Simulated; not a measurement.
# Calculated records

AlP (F-43m): thermal expansion from first principles. It takes space group F-43m (No. 216, cubic). Conventional cell: a = 5.434 Å, b = 5.434 Å, c = 5.434 Å, α = 90.00°, β = 90.00°, γ = 90.00°. Nearest to Al lie 4 P at 2.35 Å. Nearest to P lie 4 Al at 2.35 Å. Farther neighbours are not listed. The calculation used DFT LDA, scalar-relativistic, plane waves, PAW, with cutoff 487.2 eV, 8×8×8 k-mesh, fixed occupations, highest temperature 800 K, menu sort converge, 4×4×4 q-mesh in one of its runs. The settings of these figures are LDA, 487.2 eV, k 8×8×8, q 4×4×4. The volume expansion coefficient at 298 K is 8.978 1e-6/K and the C_P at 298 K is 20.57 J/mol-atom/K. The entropy at 298 K is 21.09 J/mol-atom/K and the isothermal bulk modulus at 298 K is 86.86 GPa. The Grüneisen parameter at 298 K is 0.4610. The volume at 298 K is 20.17 Å³/atom. The principal linear expansion coefficients at 298 K are 2.993, 2.993, 2.993 1e-6/K. It took 8 runs, 20 min in all on 4 threads of Arm Neoverse N1, shared host (the runs of this entry). Near room temperature AlP expands by 8.98 × 10⁻⁶/K in volume by LDA, with C_P = 20.6 J/(mol K) per mole of atoms and B_T = 86.9 GPa. At low temperature the volume shrinks on warming, because modes with negative Grüneisen parameters outweigh the rest; the coefficient turns positive near 130 K. The database entry behind the starting cell differs from later determinations by our own check (0.1 to 0.3 % short, probably kX units). The program's warnings: phonon interpolation lacks quadrupole term and thermal expansion settings.

[Hosts, paths, dates, database ids (printed as entryN), source tags and the programs' standing remarks are cut or masked in the printed files.]

[A step with changed settings may run another functional than the one named; its input shows which.]
